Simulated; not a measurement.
# MgO (Periclase, Fm-3m): free strain along [001] against strain, fitted and tested on a withheld row

The database entry behind the starting cell differs from later determinations by our own check (about 0.1 % long), so it need not match the best structure at ambient conditions.

System: MgO (Periclase, Fm-3m), 1 O and 1 Mg in the cell. From the study “MgO (Periclase, Fm-3m) under uniaxial strain along [110]”.

Method: DFT PBEsol, scalar-relativistic, plane waves, PAW; PAW set soft_1. Settings shared by all rows: cutoff 420 eV. The PAW files were made for PBE; the program adapts parts of them to the functional of the run, but their partial waves stay those of PBE, an approximation that was not tested in this session. Only the zone centre was solved, so an instability at another wavevector cannot show here.

Stress is positive in compression; energies are extrapolated to zero smearing, and E0 is that at rest; the edges not held and the atoms are relaxed in each cell.

Results; the value marked ? is withheld:

```
strain (%)  free strain along [001] (%)
        -4                        1.096
        -3                        0.834
        -2                        0.563
        -1                        0.283
         0                        0.000
         1                       -0.292
         2                       -0.585
         3                            ?
         4                       -1.178
```

**Question.** Fit the rows given and predict the free strain along [001] at strain = 3 %.

**Law.** A free edge answers a strain in proportion at first, so a cubic holds the ratio and its change. In symbols, y = c0 + c1 x + c2 x² + c3 x³, both in %, with free strain along [001] in %.

**Fit.** Least squares on 8 rows gives c0 = -0.0012185, c1 = -0.28787, c2 = -0.0024856 and c3 = 2.2621e-4.

```
strain (%)  computed      fit  computed − fit
        -4     1.096   1.0960          0.0000
        -3     0.834   0.8339          0.0001
        -2     0.563   0.5628          0.0002
        -1     0.283   0.2839         -0.0009
         0     0.000  -0.0012          0.0012
         1    -0.292  -0.2913         -0.0007
         2    -0.585  -0.5851          0.0001
         4    -1.178  -1.1780          0.0000
```

At zero strain the ratio is −c1 = 0.288, the Poisson ratio for this pair of directions.

**Prediction.** At strain = 3 % the law predicts -0.8811 %. The computed value is -0.881 %, within one unit of its last digit of the prediction. The row lies between fitted rows, so this is an interpolation. The miss is of the size of the rounding of the printed values.

Wall times in the study that this comes from, which may hold more runs than are used here (PBEsol, MgO, 2 atoms, cutoff 420 eV), all on 4 threads of Intel Xeon at 2.50GHz (Skylake/Cascade Lake), shared host:

| run | k-mesh | runs | wall time |
| --- | --- | --- | --- |
| cell relaxation | 10×10×10 | 1 | 14 s |
| cell relaxation | 12×12×12 | 9 | 9 to 53 s each |
| DFPT phonons | 12×12×12 | 9 | 34 to 70 s each |

[Logs are printed without paths, hosts, clocks, repeated set-up lines and the standing remarks that a program may print on its own settings, such as how far it seeks lower states.]

[Hosts, paths, dates, database ids (printed as entryN), source tags and the programs' standing remarks are cut or masked in the printed files.]
